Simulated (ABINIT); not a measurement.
## Quasiparticle gap of LiTaO3 (R3c) in ABINIT

How does a plane-wave GW calculation on LiTaO3 (R3c) run from the first input to the gap?

Main program and level: ABINIT 10.8.3; PBE and many-body steps on it, plane waves.

## 1. Starting point

It takes space group R3c (No. 161, trigonal). Conventional cell: a = 5.154 Å, b = 5.154 Å, c = 13.783 Å, α = 90.00°, β = 90.00°, γ = 120.00°. Nearest to Li lie 6 O at 2.04 to 2.31 Å. Ta has 6 O at 1.91 to 2.07 Å nearest. Nearest to O lie 2 Ta at 1.91 to 2.07 Å and 2 Li at 2.04 to 2.31 Å. Farther neighbours and most contacts between anions are not listed.

The cell and positions come from the Crystallography Open Database and are kept as given unless a step says otherwise. Spin-orbit coupling is left out unless a step names it.

## 2. Ground state

This step: ABINIT 10.8.3; DFT, PBE, plane waves, norm-conserving pseudopotentials.

The ground-state density comes first.

run.abi reads:

```
acell 3*1.0 Angstrom
rprim 
  2.576999999999 1.487831643701 4.594333333300
  -2.576999999999 1.487831643701 4.594333333300
  -0.000000000000 -2.975663287402 4.594333333300
ntypat 3
znucl 3 73 8
natom 10
typat 1 1 2 2 3 3 3 3 3 3
xred 
  0.280800000000 0.280800000000 0.280800000000
  0.780800000000 0.780800000000 0.780800000000
  0.000900000000 0.000900000000 0.000900000000
  0.500900000000 0.500900000000 0.500900000000
  0.119270000000 0.363700000000 0.726430000000
  0.726430000000 0.119270000000 0.363700000000
  0.363700000000 0.726430000000 0.119270000000
  0.226430000000 0.863700000000 0.619270000000
  0.863700000000 0.619270000000 0.226430000000
  0.619270000000 0.226430000000 0.863700000000
pp_dirpath "pseudos"
pseudos "Li.upf, Ta.upf, O.upf"
ecut 36
ngkpt 6 6 6
nshiftk 1
shiftk 0 0 0
kptopt 1
chksymbreak 0
nband 43
occopt 1
tolvrs 1e-10
nstep 60
prtwf 0
optforces 0
optstress 0
indata_prefix "in"
outdata_prefix "out"
tmpdata_prefix "tmp"
```

Command:

```console
> OMP_NUM_THREADS=1 mpirun -n 4 abinit run.abi > log
```

Numbers of over 12 decimals in the logs are rounded to 6 here.

What it wrote:

```text
.Version 10.8.3 of ABINIT. v10.8.2 released Aug 2026.

 Symmetries : space group R3 c (#161); Bravais hR (rhombohedral)
================================================================================
 Values of the parameters that define the memory need of the present run
     intxc =       0    ionmov =       0      iscf =       7    lmnmax =       8
     lnmax =       8     mgfft =      60  mpssoang =       4    mqgrid =    3001
     natom =      10  nloc_mem =       1    nspden =       1   nspinor =       1
    nsppol =       1      nsym =       6    n1xccc =    2501    ntypat =       3
    occopt =       1   xclevel =       2
-    mband =          43        mffmem =           1         mkmem =           8
       mpw =        7382          nfft =      216000          nkpt =          32
================================================================================
  Rough estimation (10% accuracy) of disk space for files :
================================================================================

--------------------------------------------------------------------------------
------------- Echo of variables that govern the present computation ------------
--------------------------------------------------------------------------------
 -outvars: echo values of preprocessed input variables --------
            acell      1.8897261259E+00  1.8897261259E+00  1.8897261259E+00 Bohr

      chksymbreak           0
             ecut      3.60000000E+01 Hartree
-          fftalg         312

              ixc     -101130
              kpt      0.00000000E+00  0.00000000E+00  0.00000000E+00
                       1.66666667E-01  0.00000000E+00  0.00000000E+00
                       3.33333333E-01  0.00000000E+00  0.00000000E+00
                       5.00000000E-01  0.00000000E+00  0.00000000E+00
                       1.66666667E-01  1.66666667E-01  0.00000000E+00
                       3.33333333E-01  1.66666667E-01  0.00000000E+00
                       5.00000000E-01  1.66666667E-01  0.00000000E+00
                      -3.33333333E-01  1.66666667E-01  0.00000000E+00
                      -1.66666667E-01  1.66666667E-01  0.00000000E+00
   [... 21 further rows ...]
                      -3.33333333E-01  5.00000000E-01  3.33333333E-01
                       5.00000000E-01  5.00000000E-01  5.00000000E-01
         kptrlatt        6    0    0      0    6    0      0    0    6
          kptrlen      5.84378907E+01
P           mkmem           8
            natom          10
            nband          43
            ngfft          60      60      60
             nkpt          32
            nstep          60
             nsym           6
           ntypat           3
              occ      2.000000  2.000000  2.000000  2.000000  2.000000  2.000000
                       2.000000  2.000000  2.000000  2.000000  2.000000  2.000000
                       2.000000  2.000000  2.000000  2.000000  2.000000  2.000000
                       2.000000  2.000000  2.000000  2.000000  2.000000  2.000000
                       2.000000  2.000000  2.000000  2.000000  2.000000  2.000000
                       2.000000  2.000000  2.000000  2.000000  0.000000  0.000000
                       0.000000  0.000000  0.000000  0.000000  0.000000  0.000000
                       0.000000
        optforces           0
        optstress           0
            prtwf           0
            rprim      2.5770000000E+00  1.4878316437E+00  4.5943333333E+00
[...]
spgroup         161

           tolvrs      1.00000000E-10

             xred      2.8080000000E-01  2.8080000000E-01  2.8080000000E-01
[...]
znucl        3.00000   73.00000    8.00000

================================================================================

 chkinp: Checking input parameters for consistency.

================================================================================
== DATASET  1 ==================================================================
-   mpi_nproc: 4, omp_nthreads: 1 (-1 if OMP is not activated)

--- !DatasetInfo
iteration_state: {dtset: 1, }
dimensions: {natom: 10, nkpt: 32, mband: 43, nsppol: 1, nspinor: 1, nspden: 1, mpw: 7382, }
cutoff_energies: {ecut:  36.0, pawecutdg:  -1.0, }
electrons: {nelect:   6.80000000E+01, charge:   0.00000000E+00, occopt:   1.00000000E+00, tsmear:   1.00000000E-02, }

 Real(R)+Recip(G) space primitive vectors, cartesian coordinates (Bohr,Bohr^-1):
 R(1)=  4.8698242  2.8115943  8.6820317  G(1)=  0.1026731  0.0592783  0.0383935
 R(2)= -4.8698242  2.8115943  8.6820317  G(2)= -0.1026731  0.0592783  0.0383935
 R(3)=  0.0000000 -5.6231887  8.6820317  G(3)=  0.0000000 -0.1185567  0.0383935
 Unit cell volume ucvol=  7.1324472E+02 bohr^3
 Angles (23,13,12)=  5.61709503E+01  5.61709503E+01  5.61709503E+01 degrees

 getcut: wavevector=  0.0000  0.0000  0.0000  ngfft=  60  60  60
         ecut(hartree)=     36.000   => boxcut(ratio)=   2.14780

--- Pseudopotential description ------------------------------------------------
- Li Generated using ONCVPSP code by D. R. Hamann
-  3.00000   3.00000  171031                  znucl, zion, pspdat
12 -101130 1 -1 1944                          pspcod,pspxc,lmax,lloc,mmax
     nproj     2     2     0     0
  pspatm : epsatm=    2.74360059
         --- l  ekb(1:nproj) -->
[...]
-  8.00000   6.00000  171031                  znucl, zion, pspdat
12 -101130 2 -1 936                           pspcod,pspxc,lmax,lloc,mmax
     nproj     2     2     1     0
  pspatm : epsatm=    6.19545534
         --- l  ekb(1:nproj) -->
[...]
2   -1.331955
 pspatm: atomic psp has been read  and splines computed

   5.85019144E+03                                ecore*ucvol(ha*bohr**3)
--------------------------------------------------------------------------------

_setup2: Arith. and geom. avg. npw (full set) are    7358.431    7358.424

================================================================================

--- !BeginCycle
iteration_state: {dtset: 1, }
solver: {iscf: 7, nstep: 60, nline: 4, wfoptalg: 0, }
tolerances: {tolvrs: 1.00E-10, }

     iter   Etot(hartree)      deltaE(h)  residm     vres2
 ETOT  1  -243.32958828325    -2.433E+02 9.424E-02 4.423E+03
 ETOT  2  -241.76507740342     1.565E+00 4.216E-02 1.191E+04
 ETOT  3  -244.32742239470    -2.562E+00 1.500E-02 2.431E+02
 ETOT  4  -244.34856363164    -2.114E-02 7.805E-03 1.084E+02
 ETOT  5  -244.35851623285    -9.953E-03 4.360E-03 1.219E+01
 ETOT  6  -244.36108827309    -2.572E-03 4.839E-03 4.740E-01
 ETOT  7  -244.36115400725    -6.573E-05 1.219E-02 2.571E-02
 ETOT  8  -244.36115986020    -5.853E-06 8.974E-03 1.600E-03
 ETOT  9  -244.36116003120    -1.710E-07 3.438E-03 4.491E-05
 ETOT 10  -244.36116003921    -8.008E-09 8.870E-04 5.038E-06
 ETOT 11  -244.36116003985    -6.428E-10 4.850E-04 1.460E-07
 ETOT 12  -244.36116003986    -8.782E-12 3.536E-04 4.056E-09
 ETOT 13  -244.36116003985     4.775E-12 1.982E-04 5.121E-11

 At SCF step   13       vres2   =  5.12E-11 < tolvrs=  1.00E-10 =>converged.

--- !ResultsGS
iteration_state: {dtset: 1, }
comment   : Summary of ground state results
lattice_vectors:
- [  4.8698242,   2.8115943,   8.6820317, ]
- [ -4.8698242,   2.8115943,   8.6820317, ]
- [ -0.0000000,  -5.6231887,   8.6820317, ]
lattice_lengths: [  10.34398,   10.34398,   10.34398, ]
lattice_angles: [ 56.171,  56.171,  56.171, ] # degrees, (23, 13, 12)
lattice_volume:   7.1324472E+02
convergence: {deltae:  4.775E-12, res2:  5.121E-11, residm:  1.982E-04, diffor:  0.000E+00, }
etotal    :  -2.44361160E+02
entropy   :   0.00000000E+00
fermie    :   1.58381144E-01
cartesian_stress_tensor: null
pressure_GPa: null
xred      :
- [  2.8080E-01,   2.8080E-01,   2.8080E-01, Li]
- [  7.8080E-01,   7.8080E-01,   7.8080E-01, Li]
- [  9.0000E-04,   9.0000E-04,   9.0000E-04, Ta]
- [  5.0090E-01,   5.0090E-01,   5.0090E-01, Ta]
- [  1.1927E-01,   3.6370E-01,   7.2643E-01,  O]
- [  7.2643E-01,   1.1927E-01,   3.6370E-01,  O]
- [  3.6370E-01,   7.2643E-01,   1.1927E-01,  O]
- [  2.2643E-01,   8.6370E-01,   6.1927E-01,  O]
- [  8.6370E-01,   6.1927E-01,   2.2643E-01,  O]
- [  6.1927E-01,   2.2643E-01,   8.6370E-01,  O]
cartesian_forces: null
force_length_stats: {min: null, max: null, mean: null, }

 Integrated electronic density in atomic spheres:
 ------------------------------------------------
 Atom  Sphere_radius  Integrated_density
[...]
================================================================================

 ----iterations are completed or convergence reached----

 Mean square residual over all n,k,spin=   49.301E-08; max=  19.815E-05
 reduced coordinates (array xred) for   10 atoms
[...]
0.363700000000      0.726430000000      0.119270000000
       0.226430000000      0.863700000000      0.619270000000
       0.863700000000      0.619270000000      0.226430000000
       0.619270000000      0.226430000000      0.863700000000
 rms dE/dt=  0.0000E+00; max dE/dt=  0.0000E+00; dE/dt below (all hartree)
    1       0.000000000000      0.000000000000      0.000000000000
    2       0.000000000000      0.000000000000      0.000000000000
    3       0.000000000000      0.000000000000      0.000000000000
    4       0.000000000000      0.000000000000      0.000000000000
    5       0.000000000000      0.000000000000      0.000000000000
    6       0.000000000000      0.000000000000      0.000000000000
    7       0.000000000000      0.000000000000      0.000000000000
    8       0.000000000000      0.000000000000      0.000000000000
    9       0.000000000000      0.000000000000      0.000000000000
   10       0.000000000000      0.000000000000      0.000000000000

 cartesian coordinates (angstrom) at end:
[...]
6      1.564651     0.176010     5.556387
    7     -0.934755     1.267023     5.556387
    8     -1.642245    -0.220809     7.853553
    9      0.629896     1.532630     7.853553
   10      1.012349    -1.311821     7.853553
 length scales=  1.889726125908  1.889726125908  1.889726125908 bohr
              =  1.000000000000  1.000000000000  1.000000000000 angstroms
 prteigrs : about to open file out_EIG
 Fermi (or HOMO) energy (hartree) =   0.15838   Average Vxc (hartree)=  -0.40482
 Eigenvalues (hartree) for nkpt=  32  k points:
 kpt#   1, nband= 43, wtk=  0.00463, kpt=  0.0000  0.0000  0.0000 (reduced coord)
  -2.30126   -2.30110   -1.40782   -1.40772   -1.07567   -1.07567   -1.07447   -1.07149
  -1.07149   -1.06957   -0.47852   -0.44571   -0.44571   -0.40984   -0.40433   -0.40433
  -0.01471   -0.01263   -0.01263    0.00109    0.00109    0.01163    0.07386    0.07386
   0.08025    0.11075    0.13023    0.13377    0.13377    0.14047    0.14047    0.14473
   0.15764    0.15764    0.30279    0.30279    0.31527    0.37741    0.37741    0.39748
   0.41669    0.48910    0.48912
 prteigrs : prtvol=0 or 1, do not print more k-points.

--- !EnergyTerms
iteration_state     : {dtset: 1, }
comment             : Components of total free energy in Hartree
kinetic             :  1.11117725473594E+02
hartree             :  5.24055028433404E+01
xc                  : -5.82054013775700E+01
Ewald energy        : -1.64799577323242E+02
psp_core            :  8.20222190936656E+00
local_psp           : -1.77684031923953E+02
non_local_psp       : -1.53975996413882E+01
total_energy        : -2.44361160039853E+02
total_energy_eV     : -6.64940590936041E+03
band_energy         : -3.01051285497083E+01

== END DATASET(S) ==============================================================
================================================================================

 -outvars: echo values of variables after computation  --------
           etotal     -2.4436116004E+02
            nband          43
             nkpt          32
          spgroup         161
 [... the other variables as echoed above ...]

 Calculation completed.
```

Wall time 3.3 min (4 MPI ranks of Arm Neoverse V1, shared host); peak memory 0.66 GiB.

Numbers from this step:

| Item | Value |
| --- | --- |
| total energy | -6649.4059 eV |
| gap | 3.930 eV |
| k of the valence top | 0.1667, 0.1667, 0.1667 |
| k of the conduction bottom | 0, 0, 0 |
| least direct gap | 3.950 eV |

The gap is indirect, with the least direct gap 0.02 eV higher.

(Continued in part 2 of 3.)

[Paths, hosts, dates, memory and timing lines, banners, echoed tables and standing remarks are left out of the program output.]

[Logs are printed without paths, hosts, clocks, repeated set-up lines and the standing remarks that a program may print on its own settings, such as how far it seeks lower states.]

[Runs of the session that timed out or met a known fault of the program may be left out.]

[Hosts, paths, dates, database ids (printed as entryN), source tags and the programs' standing remarks are cut or masked in the printed files.]

[G0W0 gaps are taken among the corrected bands and points alone; a level outside them can change the order at an edge.]

[Where the unnamed code stands beside ABINIT at settings called matched, ABINIT's density can come from a denser mesh and the files from another edition; pairs whose starting gaps differed by over 0.03 eV were left out, so agreement reads better than it is.]
